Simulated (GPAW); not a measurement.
# Core-hole calculation of the Te K edge in CuTe (Immm)

What does one-electron theory with a core hole give for the Te K edge of CuTe (Immm)?

Calculated with GPAW 26.7.0; X-ray absorption from dipole matrix elements to empty bands, plane-wave PAW LDA.

This is a report of a sequence of runs, with most program output left out.

## Step 1: Set-up

The structure is orthorhombic, space group Immm (No. 71). The conventional cell has a = 3.897 Å, b = 4.030 Å, c = 5.282 Å, α = 90.00°, β = 90.00°, γ = 90.00°. Nearest to Te lie 6 Cu at 2.64 to 2.80 Å. Nearest to Cu lie 6 Te at 2.64 to 2.80 Å. Farther neighbours and most contacts between anions are not listed.

## Step 2: Ground state of the crystal

A plain self-consistent run shows whether there is a gap, which decides the set-up of the core-hole run.

The input, scf.py:

```python
import numpy as np
from ase import Atoms
from ase.parallel import parprint, paropen
from gpaw import GPAW, PW, FermiDirac, Mixer, MixerDif, setup_paths
from gpaw.test import gen
setup_paths.insert(0, '.')
gen('Te', name='nch1s', xcname='LDA', corehole=(1, 0, 0), write_xml=True)
from gpaw.mpi import world
world.barrier()

atoms = Atoms('TeCu',
    cell=[[-1.94838, 2.014965, 2.641155],
     [1.94838, -2.014965, 2.641155],
     [1.94838, 2.014965, -2.641155]],
    scaled_positions=[[0.5, 0, 0.5],
     [0, 0.5, 0.5]],
    pbc=True)
atoms.calc = calc = GPAW(legacy_gpaw=True, mode=PW(430), xc='LDA', setups={0: 'nch1s'},
    kpts={'size': (9, 9, 9), 'gamma': True}, occupations=FermiDirac(0.05),
    charge=0, mixer=Mixer(0.1, 5, 50), maxiter=150,
    convergence={'density': 0.0001}, txt='scf.txt')
energy = atoms.get_potential_energy() + calc.get_reference_energy()
ef = calc.get_fermi_level()
out = dict(energy=energy, fermi=ef, forces=atoms.get_forces().tolist())
parprint(f'all-electron energy {energy:.4f} eV, Fermi level {ef:.4f} eV')
ev = np.array([[calc.get_eigenvalues(k, s) for k in range(len(calc.get_ibz_k_points()))] for s in range(calc.get_number_of_spins())])
out['homo'], out['lumo'], out['counts'] = ev[ev < ef].max(), ev[ev > ef].min(), sorted(set((ev < ef).sum((0, 2)).tolist()))
out['filled'] = (ev[:, 0] < ef).sum(1).tolist()
import json
with paropen('out.json', 'w') as f:
    json.dump(out, f)
```

On the command line:

```sh
$ OMP_NUM_THREADS=1 mpirun -n 4 gpaw python scf.py
```

Elapsed: 8.5 s, on 4 MPI ranks of Arm Neoverse V2, shared host; peak memory 0.17 GiB.

The mesh shows no gap, so the system is treated as a metal and the core electron is put at the Fermi level (neutral cell).

## Step 3: Spectrum without a core hole, Te atom 1

Without a hole the spectrum is the empty density of states of the right symmetry on the absorber, weighted by matrix elements. It needs only the small cell and serves as the baseline. The data set with a hole of occupation 0 only carries the core orbital.

The absorber has 2 Cu at 2.64 Å and 4 Cu at 2.80 Å (distorted octahedral, site symmetry mmm).

The input, xas.py:

```python
import numpy as np
from ase import Atoms
from ase.parallel import parprint, paropen
from gpaw import GPAW, PW, FermiDirac, Mixer, MixerDif, setup_paths
from gpaw.test import gen
setup_paths.insert(0, '.')
gen('Te', name='nch1s', xcname='LDA', corehole=(1, 0, 0), write_xml=True)
from gpaw.mpi import world
world.barrier()

atoms = Atoms('TeCu',
    cell=[[-1.94838, 2.014965, 2.641155],
     [1.94838, -2.014965, 2.641155],
     [1.94838, 2.014965, -2.641155]],
    scaled_positions=[[0.5, 0, 0.5],
     [0, 0.5, 0.5]],
    pbc=True)
atoms.calc = calc = GPAW(legacy_gpaw=True, mode=PW(430), xc='LDA', setups={0: 'nch1s'},
    kpts={'size': (12, 12, 12), 'gamma': True}, occupations=FermiDirac(0.1),
    charge=0, mixer=Mixer(0.1, 5, 50), maxiter=150,
    convergence={'density': 0.0001}, txt='scf.txt')
energy = atoms.get_potential_energy() + calc.get_reference_energy()
ef = calc.get_fermi_level()
out = dict(energy=energy, fermi=ef, forces=atoms.get_forces().tolist())
parprint(f'all-electron energy {energy:.4f} eV, Fermi level {ef:.4f} eV')
ev = np.array([[calc.get_eigenvalues(k, s) for k in range(len(calc.get_ibz_k_points()))] for s in range(calc.get_number_of_spins())])
out['homo'], out['lumo'], out['counts'] = ev[ev < ef].max(), ev[ev > ef].min(), sorted(set((ev < ef).sum((0, 2)).tolist()))
out['filled'] = (ev[:, 0] < ef).sum(1).tolist()

from ase.units import Ha
from gpaw.xas import dipole_matrix_elements
nb = int(calc.get_number_of_electrons() / 2) + 28
top = nb
nscf = calc.fixed_density(kpts={'size': (7, 7, 7), 'gamma': True},
    convergence={'eigenstates': 1.0}, txt='nscf.txt')
nscf.diagonalize_full_hamiltonian(nbands=nb)
cell = atoms.cell.array
ops = [cell.T @ U.T @ np.linalg.inv(cell.T) for U in nscf.wfs.kd.symmetry.op_scc]
E = np.arange(-25, 34, 0.1)
fwhm = np.interp(E, [4, 25], [9.89, 9.89])
Y, X, zero, highest = 0, 0, 1e9, 1e9
for spin in range(nscf.get_number_of_spins()):
    wfs = nscf.wfs
    A = dipole_matrix_elements(wfs.setups[0])
    eps = np.zeros((wfs.kd.nibzkpts, nb))
    d = np.zeros((3, A.shape[1], wfs.kd.nibzkpts, nb), complex)
    for kpt in wfs.kpt_u:
        if kpt.s == spin and 0 in kpt.P_ani:
            eps[kpt.k] = kpt.eps_n * Ha
            d[:, :, kpt.k] = (kpt.weight * wfs.nspins / 2) ** 0.5 * np.inner(A, kpt.P_ani[0])
    world.sum(eps)
    world.sum(d)
    T = np.einsum('amkn,bmkn->abkn', d, d.conj()).real
    T = sum(np.einsum('ai,ijkn,bj->abkn', R, T, R) for R in ops) / len(ops)
    empty = eps > ef
    zero, highest = min(zero, eps[empty].min()), min(highest, eps[:, top - 1].min())
    lines = [(eps, T, empty)] if spin == 0 else lines + [(eps, T, empty)]
for eps, T, empty in lines:
    f = np.einsum('aakn->akn', T).reshape(3, -1)
    x = eps.ravel() - zero
    w = np.interp(x, E, fwhm) / 2.35482
    g = np.exp(-0.5 * ((E[:, None] - x) / w) ** 2) / (w * (2 * np.pi) ** 0.5)
    Y = Y + (f * empty.ravel()) @ g.T
    X = X + (f * ~empty.ravel()) @ g.T
out.update(E=E.round(2).tolist(), xas=Y.tolist(), xes=X.tolist(), zero=zero, valid=highest - zero, nk=len(eps), nb=nb)
for i in range(0, len(E), 10):
    parprint(f'{E[i]:7.2f}', *(f'{v:10.3e}' for v in Y[:, i]))
import json
with paropen('out.json', 'w') as f:
    json.dump(out, f)
```

On the command line:

```sh
$ OMP_NUM_THREADS=1 mpirun -n 4 gpaw python xas.py
```

Elapsed: 31 s, on 4 MPI ranks; peak memory 0.28 GiB.

The Te K spectrum, Te atom 1, no core hole (energy from the lowest empty level; intensity scaled to a mean of 1 over the first 20 eV; polarised curves are means over the symmetry-equivalent atoms):

```csv
E (eV),isotropic,ε ∥ x,ε ∥ y,ε ∥ z
-2.00,0.41,0.42,0.43,0.37
-1.25,0.48,0.49,0.50,0.44
-0.50,0.55,0.57,0.58,0.51
0.25,0.62,0.64,0.65,0.58
1.00,0.70,0.71,0.73,0.65
1.75,0.77,0.78,0.80,0.72
2.50,0.83,0.85,0.87,0.78
3.25,0.90,0.91,0.94,0.85
4.00,0.96,0.97,1.00,0.91
4.75,1.02,1.02,1.06,0.98
5.50,1.07,1.07,1.11,1.04
6.25,1.12,1.12,1.15,1.09
7.00,1.16,1.15,1.18,1.15
7.75,1.19,1.18,1.21,1.19
8.50,1.21,1.19,1.22,1.22
9.25,1.22,1.20,1.21,1.25
10.00,1.22,1.19,1.20,1.26
10.75,1.20,1.17,1.18,1.26
11.50,1.18,1.14,1.14,1.24
12.25,1.14,1.11,1.10,1.22
13.00,1.10,1.06,1.06,1.18
13.75,1.06,1.02,1.01,1.14
14.50,1.01,0.98,0.96,1.09
15.25,0.97,0.94,0.92,1.04
16.00,0.93,0.90,0.89,1.00
16.75,0.89,0.87,0.86,0.96
17.50,0.87,0.84,0.84,0.92
18.25,0.84,0.82,0.82,0.89
19.00,0.83,0.81,0.81,0.86
19.75,0.82,0.81,0.81,0.84
20.50,0.82,0.81,0.82,0.83
21.25,0.82,0.81,0.83,0.83
22.00,0.83,0.83,0.84,0.83
22.75,0.84,0.84,0.86,0.83
23.50,0.86,0.86,0.88,0.84
24.25,0.88,0.88,0.90,0.86
25.00,0.90,0.90,0.92,0.87
25.75,0.92,0.93,0.94,0.89
26.50,0.93,0.95,0.95,0.90
27.25,0.94,0.96,0.96,0.91
28.00,0.95,0.97,0.96,0.92
28.75,0.95,0.98,0.96,0.92
29.50,0.94,0.97,0.95,0.91
30.25,0.92,0.96,0.92,0.89
31.00,0.90,0.93,0.89,0.87
31.75,0.86,0.89,0.85,0.83
```

Main maxima below 26 eV (height): 9.4 eV (1.22). A K edge sees empty p states on the absorber.

The same matrix elements for filled bands give the Te K emission of Te atom 1 (ground-state approximation; energy from the lowest empty level, largest value 1):

```csv
E (eV),emission
-24.00,0.00
-23.25,0.00
-22.50,0.00
-21.75,0.00
-21.00,0.00
-20.25,0.00
-19.50,0.00
-18.75,0.00
-18.00,0.01
-17.25,0.01
-16.50,0.01
-15.75,0.02
-15.00,0.03
-14.25,0.05
-13.50,0.07
-12.75,0.10
-12.00,0.14
-11.25,0.20
-10.50,0.26
-9.75,0.34
-9.00,0.42
-8.25,0.52
-7.50,0.62
-6.75,0.71
-6.00,0.80
-5.25,0.88
-4.50,0.95
-3.75,0.99
-3.00,1.00
-2.25,0.99
-1.50,0.95
-0.75,0.89
0.00,0.82
0.75,0.73
1.50,0.63
2.25,0.53
3.00,0.44
```

Emission maxima: -3.0 eV (1.00).

## Step 4: Reference energy of the supercell

The photon energy needs a difference of total energies, so the cell and mesh of the coming hole run are first run without a hole.

Edit scf.py of step 2 so:

```diff
@@ -10,11 +10,21 @@
 
-atoms = Atoms('TeCu',
-    cell=[[-1.94838, 2.014965, 2.641155],
-     [1.94838, -2.014965, 2.641155],
-     [1.94838, 2.014965, -2.641155]],
-    scaled_positions=[[0.5, 0, 0.5],
-     [0, 0.5, 0.5]],
+atoms = Atoms('Te6Cu6',
+    cell=[[0, 4.02993, -5.28231],
+     [0, 4.02993, 5.28231],
+     [5.84514, -2.014965, -2.641155]],
+    scaled_positions=[[0.25, 0.25, 0],
+     [0.75, 0.41666667, 0.33333333],
+     [0.25, 0.58333333, 0.66666667],
+     [0.75, 0.75, 0],
+     [0.25, 0.91666667, 0.33333333],
+     [0.75, 0.08333333, 0.66666667],
+     [0, 0.16666667, 0.33333333],
+     [0.5, 0.33333333, 0.66666667],
+     [0, 0.5, 0],
+     [0.5, 0.66666667, 0.33333333],
+     [0, 0.83333333, 0.66666667],
+     [0.5, 0, 0]],
     pbc=True)
 atoms.calc = calc = GPAW(legacy_gpaw=True, mode=PW(430), xc='LDA', setups={0: 'nch1s'},
-    kpts={'size': (9, 9, 9), 'gamma': True}, occupations=FermiDirac(0.05),
+    kpts={'size': (3, 3, 3), 'gamma': True}, occupations=FermiDirac(0.1),
     charge=0, mixer=Mixer(0.1, 5, 50), maxiter=150,
```

On the command line:

```sh
$ OMP_NUM_THREADS=1 mpirun -n 4 gpaw python scf.py
```

Run time: 25 s. Hardware: 4 MPI ranks; peak memory 0.25 GiB; 1.7 min of CPU time.

Reference energy: -1377581.654 eV with the cores included.

## Step 5: Spectrum with XCH, Te atom 1

The holes are 6.6 Å apart. In GPAW the data set carries the hole's charge, so charge=0 means a charged cell and charge=-1 a neutral one. The excited electron is kept in the cell, where it fills the lowest empty states and screens the hole. After the field has converged, empty bands are computed with the density fixed and the dipole matrix elements are summed.

Edit xas.py of step 3 so:

```diff
@@ -6,3 +6,3 @@
 setup_paths.insert(0, '.')
-gen('Te', name='nch1s', xcname='LDA', corehole=(1, 0, 0), write_xml=True)
+gen('Te', name='fch1s', xcname='LDA', corehole=(1, 0, 1), write_xml=True)
 from gpaw.mpi import world
@@ -10,12 +10,22 @@
 
-atoms = Atoms('TeCu',
-    cell=[[-1.94838, 2.014965, 2.641155],
-     [1.94838, -2.014965, 2.641155],
-     [1.94838, 2.014965, -2.641155]],
-    scaled_positions=[[0.5, 0, 0.5],
-     [0, 0.5, 0.5]],
+atoms = Atoms('Te6Cu6',
+    cell=[[0, 4.02993, -5.28231],
+     [0, 4.02993, 5.28231],
+     [5.84514, -2.014965, -2.641155]],
+    scaled_positions=[[0.25, 0.25, 0],
+     [0.75, 0.41666667, 0.33333333],
+     [0.25, 0.58333333, 0.66666667],
+     [0.75, 0.75, 0],
+     [0.25, 0.91666667, 0.33333333],
+     [0.75, 0.08333333, 0.66666667],
+     [0, 0.16666667, 0.33333333],
+     [0.5, 0.33333333, 0.66666667],
+     [0, 0.5, 0],
+     [0.5, 0.66666667, 0.33333333],
+     [0, 0.83333333, 0.66666667],
+     [0.5, 0, 0]],
     pbc=True)
-atoms.calc = calc = GPAW(legacy_gpaw=True, mode=PW(430), xc='LDA', setups={0: 'nch1s'},
-    kpts={'size': (12, 12, 12), 'gamma': True}, occupations=FermiDirac(0.1),
-    charge=0, mixer=Mixer(0.1, 5, 50), maxiter=150,
+atoms.calc = calc = GPAW(legacy_gpaw=True, mode=PW(430), xc='LDA', setups={0: 'fch1s'},
+    kpts={'size': (3, 3, 3), 'gamma': True}, occupations=FermiDirac(0.1),
+    charge=-1, mixer=Mixer(0.1, 5, 50), maxiter=150,
     convergence={'density': 0.0001}, txt='scf.txt')
@@ -31,10 +41,9 @@
 from gpaw.xas import dipole_matrix_elements
-nb = int(calc.get_number_of_electrons() / 2) + 28
-top = nb
-nscf = calc.fixed_density(kpts={'size': (7, 7, 7), 'gamma': True},
-    convergence={'eigenstates': 1.0}, txt='nscf.txt')
-nscf.diagonalize_full_hamiltonian(nbands=nb)
+nb = int(calc.get_number_of_electrons() / 2) + 151
+top, nb = nb, nb + 8 + nb // 12
+nscf = calc.fixed_density(kpts={'size': (3, 4, 4), 'gamma': True}, nbands=nb,
+    convergence={'bands': top, 'eigenstates': 1e-5}, maxiter=60, txt='nscf.txt')
 cell = atoms.cell.array
 ops = [cell.T @ U.T @ np.linalg.inv(cell.T) for U in nscf.wfs.kd.symmetry.op_scc]
-E = np.arange(-25, 34, 0.1)
+E = np.arange(-6, 34, 0.1)
 fwhm = np.interp(E, [4, 25], [9.89, 9.89])
```

On the command line:

```sh
$ OMP_NUM_THREADS=1 mpirun -n 4 gpaw python xas.py
```

The job ended after 2.8 min (4 MPI ranks; peak memory 0.43 GiB).

The Te K spectrum, Te atom 1, excited-electron core hole (neutral cell) (energy from the lowest empty level; intensity scaled to a mean of 1 over the first 20 eV; polarised curves are means over the symmetry-equivalent atoms):

```csv
E (eV),isotropic,ε ∥ x,ε ∥ y,ε ∥ z
-2.0,0.31,0.31,0.30,0.33
-1.0,0.41,0.40,0.39,0.42
0.0,0.51,0.50,0.50,0.52
1.0,0.62,0.61,0.61,0.63
2.0,0.73,0.72,0.73,0.75
3.0,0.85,0.83,0.85,0.86
4.0,0.96,0.94,0.96,0.97
5.0,1.06,1.04,1.06,1.08
6.0,1.14,1.12,1.14,1.17
7.0,1.20,1.17,1.20,1.24
8.0,1.24,1.21,1.22,1.29
9.0,1.25,1.21,1.22,1.32
10.0,1.23,1.19,1.19,1.31
11.0,1.19,1.15,1.14,1.28
12.0,1.14,1.10,1.09,1.23
13.0,1.08,1.04,1.03,1.17
14.0,1.02,0.99,0.97,1.10
15.0,0.97,0.94,0.92,1.04
16.0,0.92,0.90,0.89,0.98
17.0,0.89,0.87,0.87,0.93
18.0,0.88,0.86,0.86,0.90
19.0,0.87,0.86,0.87,0.88
20.0,0.88,0.87,0.88,0.88
21.0,0.89,0.89,0.91,0.88
22.0,0.92,0.92,0.94,0.90
23.0,0.95,0.95,0.97,0.92
24.0,0.98,0.99,1.01,0.94
25.0,1.01,1.03,1.04,0.97
26.0,1.04,1.06,1.06,1.00
27.0,1.06,1.09,1.08,1.02
28.0,1.07,1.10,1.08,1.03
29.0,1.07,1.10,1.07,1.03
30.0,1.05,1.08,1.05,1.02
```

Main maxima below 25 eV (height): 8.8 eV (1.25). 

## Step 6: Reference energy of the supercell

The cell and mesh change for the next run, so it gets a reference energy of its own.

Edit scf.py of step 4 so:

```diff
@@ -10,21 +10,15 @@
 
-atoms = Atoms('Te6Cu6',
-    cell=[[0, 4.02993, -5.28231],
-     [0, 4.02993, 5.28231],
-     [5.84514, -2.014965, -2.641155]],
-    scaled_positions=[[0.25, 0.25, 0],
-     [0.75, 0.41666667, 0.33333333],
-     [0.25, 0.58333333, 0.66666667],
-     [0.75, 0.75, 0],
-     [0.25, 0.91666667, 0.33333333],
-     [0.75, 0.08333333, 0.66666667],
-     [0, 0.16666667, 0.33333333],
-     [0.5, 0.33333333, 0.66666667],
-     [0, 0.5, 0],
-     [0.5, 0.66666667, 0.33333333],
-     [0, 0.83333333, 0.66666667],
-     [0.5, 0, 0]],
+atoms = Atoms('Te3Cu3',
+    cell=[[0, -4.02993, 0],
+     [0, 0, 5.28231],
+     [-5.84514, -2.014965, 2.641155]],
+    scaled_positions=[[0.5, 0, 0],
+     [0.83333333, 0.33333333, 0.33333333],
+     [0.16666667, 0.66666667, 0.66666667],
+     [0.16666667, 0.16666667, 0.66666667],
+     [0.5, 0.5, 0],
+     [0.83333333, 0.83333333, 0.33333333]],
     pbc=True)
 atoms.calc = calc = GPAW(legacy_gpaw=True, mode=PW(430), xc='LDA', setups={0: 'nch1s'},
-    kpts={'size': (3, 3, 3), 'gamma': True}, occupations=FermiDirac(0.1),
+    kpts={'size': (5, 5, 5), 'gamma': True}, occupations=FermiDirac(0.1),
     charge=0, mixer=Mixer(0.1, 5, 50), maxiter=150,
```

On the command line:

```sh
$ OMP_NUM_THREADS=1 mpirun -n 4 gpaw python scf.py
```

Elapsed: 26 s, on 4 MPI ranks; peak memory 0.24 GiB.

## Step 7: Spectrum with XCH, Te atom 1

A smaller cell brings the holes closer; here they are 4.0 Å apart.

Changed against the first core-hole run: supercell atoms from 12 to 6; the field's mesh follows (3×3×3 to 5×5×5).

Edit xas.py of step 5 so:

```diff
@@ -10,21 +10,15 @@
 
-atoms = Atoms('Te6Cu6',
-    cell=[[0, 4.02993, -5.28231],
-     [0, 4.02993, 5.28231],
-     [5.84514, -2.014965, -2.641155]],
-    scaled_positions=[[0.25, 0.25, 0],
-     [0.75, 0.41666667, 0.33333333],
-     [0.25, 0.58333333, 0.66666667],
-     [0.75, 0.75, 0],
-     [0.25, 0.91666667, 0.33333333],
-     [0.75, 0.08333333, 0.66666667],
-     [0, 0.16666667, 0.33333333],
-     [0.5, 0.33333333, 0.66666667],
-     [0, 0.5, 0],
-     [0.5, 0.66666667, 0.33333333],
-     [0, 0.83333333, 0.66666667],
-     [0.5, 0, 0]],
+atoms = Atoms('Te3Cu3',
+    cell=[[0, -4.02993, 0],
+     [0, 0, 5.28231],
+     [-5.84514, -2.014965, 2.641155]],
+    scaled_positions=[[0.5, 0, 0],
+     [0.83333333, 0.33333333, 0.33333333],
+     [0.16666667, 0.66666667, 0.66666667],
+     [0.16666667, 0.16666667, 0.66666667],
+     [0.5, 0.5, 0],
+     [0.83333333, 0.83333333, 0.33333333]],
     pbc=True)
 atoms.calc = calc = GPAW(legacy_gpaw=True, mode=PW(430), xc='LDA', setups={0: 'fch1s'},
-    kpts={'size': (3, 3, 3), 'gamma': True}, occupations=FermiDirac(0.1),
+    kpts={'size': (5, 5, 5), 'gamma': True}, occupations=FermiDirac(0.1),
     charge=-1, mixer=Mixer(0.1, 5, 50), maxiter=150,
@@ -41,5 +35,5 @@
 from gpaw.xas import dipole_matrix_elements
-nb = int(calc.get_number_of_electrons() / 2) + 151
+nb = int(calc.get_number_of_electrons() / 2) + 77
 top, nb = nb, nb + 8 + nb // 12
-nscf = calc.fixed_density(kpts={'size': (3, 4, 4), 'gamma': True}, nbands=nb,
+nscf = calc.fixed_density(kpts={'size': (5, 5, 5), 'gamma': True}, nbands=nb,
     convergence={'bands': top, 'eigenstates': 1e-5}, maxiter=60, txt='nscf.txt')
```

On the command line:

```sh
$ OMP_NUM_THREADS=1 mpirun -n 4 gpaw python xas.py
```

Elapsed: 84 s, on 4 MPI ranks; peak memory 0.33 GiB.

These settings depart from the first run's and aren't meant as converged.

The scaled spectrum changes by 0 % r.m.s. The highest intensity below 24 eV stays at 8.8 eV.

```csv
E (eV),first run,this run
-2.0,0.31,0.31
-0.5,0.45,0.45
1.0,0.62,0.62
2.5,0.79,0.79
4.0,0.96,0.96
5.5,1.10,1.10
7.0,1.20,1.21
8.5,1.25,1.25
10.0,1.23,1.23
11.5,1.17,1.16
13.0,1.08,1.08
14.5,0.99,0.99
16.0,0.92,0.92
17.5,0.88,0.89
19.0,0.87,0.88
20.5,0.88,0.89
22.0,0.92,0.93
23.5,0.96,0.97
25.0,1.01,1.01
26.5,1.05,1.05
28.0,1.07,1.07
29.5,1.06,1.06
```

## Step 8: What the core hole does

Both curves are counted from their own zero, so only the shift of weight within the empty states shows.

```csv
E (eV),no hole,XCH
-2.0,0.41,0.31
-1.0,0.50,0.41
0.0,0.60,0.51
1.0,0.70,0.62
2.0,0.79,0.73
3.0,0.88,0.85
4.0,0.96,0.96
5.0,1.04,1.06
6.0,1.11,1.14
7.0,1.16,1.20
8.0,1.20,1.24
9.0,1.22,1.25
10.0,1.22,1.23
11.0,1.19,1.19
12.0,1.15,1.14
13.0,1.10,1.08
14.0,1.04,1.02
15.0,0.98,0.97
16.0,0.93,0.92
17.0,0.88,0.89
18.0,0.85,0.88
19.0,0.83,0.87
20.0,0.82,0.88
21.0,0.82,0.89
22.0,0.83,0.92
23.0,0.85,0.95
24.0,0.87,0.98
25.0,0.90,1.01
26.0,0.92,1.04
27.0,0.94,1.06
28.0,0.95,1.07
29.0,0.95,1.07
30.0,0.93,1.05
```

With each curve scaled to its own mean, the area from −2 to 6 eV with the hole is 5.9 against 6.2, and the centre of weight from −1 to 20 eV moves by +0.1 eV (first and strongest maxima below 20 eV: 9.4 eV (1.22) without the hole, 8.8 eV (1.25) with it), a small effect on these measures.

## Step 9: Summary of results

| Property | Result |
| --- | --- |
| absorber and edge | Te K, atom 1 of the ground-state input (counted from 1) |
| surroundings | 2 Cu at 2.64 Å and 4 Cu at 2.80 Å (distorted octahedral, site symmetry mmm) |
| highest intensity below 24 eV | 8.8 eV above the zero, height 1.25 |

What this shows: The Te K edge of atom 1, with 2 Cu at 2.64 Å and 4 Cu at 2.80 Å (distorted octahedral, site symmetry mmm), has its highest intensity of the first 24 eV at 8.8 eV above the zero, 1.2 times the mean level of the first 20 eV (Gaussian full width 9.89 eV). With each curve scaled to its own mean, the area from −2 to 6 eV with the hole is 5.9 against 6.2, and the centre of weight from −1 to 20 eV moves by +0.1 eV (first and strongest maxima below 20 eV: 9.4 eV (1.22) without the hole, 8.8 eV (1.25) with it), a small effect on these measures. A cell with holes 4.0 Å apart changes the curve by 0 % r.m.s. (0 % after the best shift). The script folds with a Gaussian, whereas the core hole's own line is a Lorentzian, so the onset is too steep and the first peak too high. The primitive cell holds an odd number of electrons, so a spin-paired run has to come out metallic; that is right for a metal, but some such compounds are magnetic or distorted insulators. Lifetime broadening is put in by hand, and intensities beyond about 20 eV depend on it and on the partial waves. The structure is a computed Materials Project entry and may be a hypothetical form.

[Logs are printed without paths, hosts, clocks, repeated set-up lines and the standing remarks that a program may print on its own settings, such as how far it seeks lower states.]

[Hosts, paths, dates, database ids (printed as entryN), source tags and the programs' standing remarks are cut or masked in the printed files.]

[Lists of maxima count a maximum above −3 eV only where it reaches 4 % of the highest in the window and stands out from its surroundings by 2 % of it (1.5 % where it reaches 55 %); shoulders and weaker maxima are passed over, and of the rest the first, up to two pre-edge ones and the few strongest are named.]
